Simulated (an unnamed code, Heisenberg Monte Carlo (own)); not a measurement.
# MnNi3: a mean-field model with two kinds of site, by hand

MnNi3 holds two kinds of magnetic site. Work out the mean-field ordering temperature by hand from the computed couplings, and check the program's value.

Calculated with the unnamed code; PBE; plane-wave spin-polarised DFT, collinear, PAW, exchange couplings from one run's states; PAW set soft_1.

## Step 1: The starting structure

The structure is cubic, space group Pm-3m (No. 221). Conventional cell: a = 3.593 Å, b = 3.593 Å, c = 3.593 Å, α = 90.00°, β = 90.00°, γ = 90.00°. Nearest to Mn lie 12 Ni at 2.54 Å. Ni has 4 Mn at 2.54 Å and 8 Ni at 2.54 Å nearest. Farther neighbours are not listed.

## Step 2: Given

Contents of input.yaml:

```yaml
crystal:
  lattice:
    - [3.593, 0.0, 0.0]
    - [0.0, 3.593, 0.0]
    - [0.0, 0.0, 3.593]
  atoms:
    - { symbol: Mn, position: [0.0, 0.0, 0.0], spin: 3.2 }
    - { symbol: Ni, position: [0.0, 0.5, 0.5], spin: 0.6 }
    - { symbol: Ni, position: [0.5, 0.0, 0.5], spin: 0.6 }
    - { symbol: Ni, position: [0.5, 0.5, 0.0], spin: 0.6 }
magnetization:
  spin_polarized: true
kpoints:
  mp_grid: { grid: [8, 8, 8] }
  band_path:
    path:
      - [0.0, 0.0, 0.0]
      - [0.0, 0.5, 0.0]
      - [0.5, 0.5, 0.0]
      - [0.0, 0.0, 0.0]
      - [0.5, 0.5, 0.5]
      - [0.0, 0.5, 0.0]
      - [0.5, 0.5, 0.5]
    npoints: 11
hamiltonian:
  xc: pbe
  pseudopotentials: { kind: paw, paw: { folder: soft_1 } }
scf:
  occupations: { method: fermi_dirac, width: 0.05 }
  lower_state_search: "off"
output:
  write_bands: true
  eigenstates:
    nscf_kmesh: { grid: [10, 10, 10] }
    top_band: c70
    exchange_couplings: { magnetic: [{ species: Mn }, { species: Ni }] }
checkpoint:
  read: ground.run
```

Command:

```bash
> dft run input.yaml --threads 4 --pin off --max-ram 8192MiB --backend cpu --events-out ev --progress --plain --runs-dir out
```

Numbers of over 12 decimals in the logs are rounded to 6 here.

Output:

```text
[...]
k-point 0 ↑: bands = [... 31 lower, 16.5913, 16.8088, 16.8088, 17.1571, 17.1571, 17.1571, 19.4662, 19.4662, ... 6 higher]
  k-point 1 ↑: bands = [... 31 lower, 16.5914, 16.7191, 16.7531, 16.8873, 16.8873, 17.1565, 18.5548, 20.0822, ... 6 higher]
  k-point 2 ↑: bands = [... 31 lower, 16.4617, 16.5160, 16.5160, 16.5918, 16.6230, 16.9471, 17.1551, 21.3711, ... 6 higher]
  k-point 34 ↓: bands = [... 31 lower, 16.9896, 17.3079, 17.3079, 17.3079, 18.6820, 18.6820, 18.6820, 19.4207, ... 6 higher]
[key lines of the parts left out:]
SCF converged after 2 iterations
Magnetization: 4.9910 μB (36.9955 up, 32.0045 down)
Free energy (F): -21418.441397 eV
Fermi energy:    17.046579 eV
```

Elapsed: 6.8 min, on 4 threads of Intel Xeon Platinum 8259CL at 2.50GHz (Skylake/Cascade Lake), shared host; peak memory 2 GiB.

This run about the ferromagnetic state, at constrained moments, gave the couplings below, with E = −Σ J_ij e_i·e_j over ordered pairs of unit vectors. The magnetic atoms fall into two kinds: Mn(A) (Mn1) and Ni(B) (Ni2, Ni3 and Ni4). For one atom of each kind the table lists the shells whose term z × |J| reaches 5 % of the larger total from either end (a cut chosen so that the result stays within 4 % of the full sum); s is +1 for parallel and −1 for opposed moments in this state.

| from | to | distance (Å) | z | s | J (meV) | z s J (meV) |
| --- | --- | --- | --- | --- | --- | --- |
| Mn(A) | Mn(A) | 3.59 | 6 | +1 | 5.15 | 30.9 |
| Mn(A) | Mn(A) | 6.22 | 8 | +1 | 1.41 | 11.3 |
| Mn(A) | Ni(B) | 2.54 | 12 | +1 | 8.41 | 101 |
| Mn(A) | Ni(B) | 4.40 | 24 | +1 | 0.672 | 16.1 |
| Ni(B) | Mn(A) | 2.54 | 4 | +1 | 8.41 | 33.6 |
| Ni(B) | Mn(A) | 4.40 | 8 | +1 | 0.672 | 5.38 |
| Ni(B) | Ni(B) | 2.54 | 8 | +1 | 4.22 | 33.8 |

## Step 3: The molecular fields

Let m_A and m_B be the thermal means along each atom's own direction. Each pair counts twice, so an atom of kind a feels h_a = 2 Σ_b M_ab m_b, with M_ab the sum of z s J from a to the atoms of kind b. For classical unit spins m_a ≈ h_a/(3 k_BT) near the transition, so order sets in where k_BT = (2/3) λ, with λ the largest eigenvalue of M.

| M (meV) | to Mn(A) | to Ni(B) |
| --- | --- | --- |
| from Mn(A) | 42.18 | 117.0 |
| from Ni(B) | 39.02 | 33.76 |

λ = (M_AA + M_BB)/2 + √[((M_AA − M_BB)/2)² + M_AB M_BA] = 37.97 + √[(4.210)² + 4567] = 106 meV, so T = 2 × 105.7 / (3 × 0.08617) = 818 K. The program, with all shells, gives 816 K.

## Step 4: Outcome

```
largest eigenvalue of M               : 106 meV
mean-field temperature by hand        : 818 K
mean-field temperature of the program : 816 K
```

In words: The 2 × 2 matrix gives a mean-field temperature of 818 K, 0.22 % from the program's value. The eigenvector has m_B/m_A = 0.54: just below the transition Mn(A) carries the larger order. With fluctuations the other estimates are 661 K by Tyablikov, 632 K by Monte Carlo (own code), smoothed heat-capacity peak and 696 K by its susceptibility peak.

Caveats: On simple test lattices, Monte Carlo cells of this size put the heat-capacity peak about 5 % under the transition. This exercise is set only for crystals whose listed pairs give the program's mean-field value within 4 %, so that agreement is no test of the method. Temperatures are for classical spins of fixed length. Moments collapsed or turned in other starts, so a Heisenberg model is a rough guide here. The cell is a database entry; whether it is the phase that this substance takes at low temperature was not checked, so the results belong to this structure alone. The program's own search for lower states was off in the run that this rests on.

[Logs and program files are shortened in this print: banners, set-up blocks, solver, clock and traceback lines can be left out without a mark of their own.]

[Logs are printed without paths, hosts, clocks, repeated set-up lines and the standing remarks that a program may print on its own settings, such as how far it seeks lower states.]

[Hosts, paths, dates, database ids (printed as entryN), source tags and the programs' standing remarks are cut or masked in the printed files.]

[Where a cell is said to come from a database of computed structures, the database is the Materials Project.]
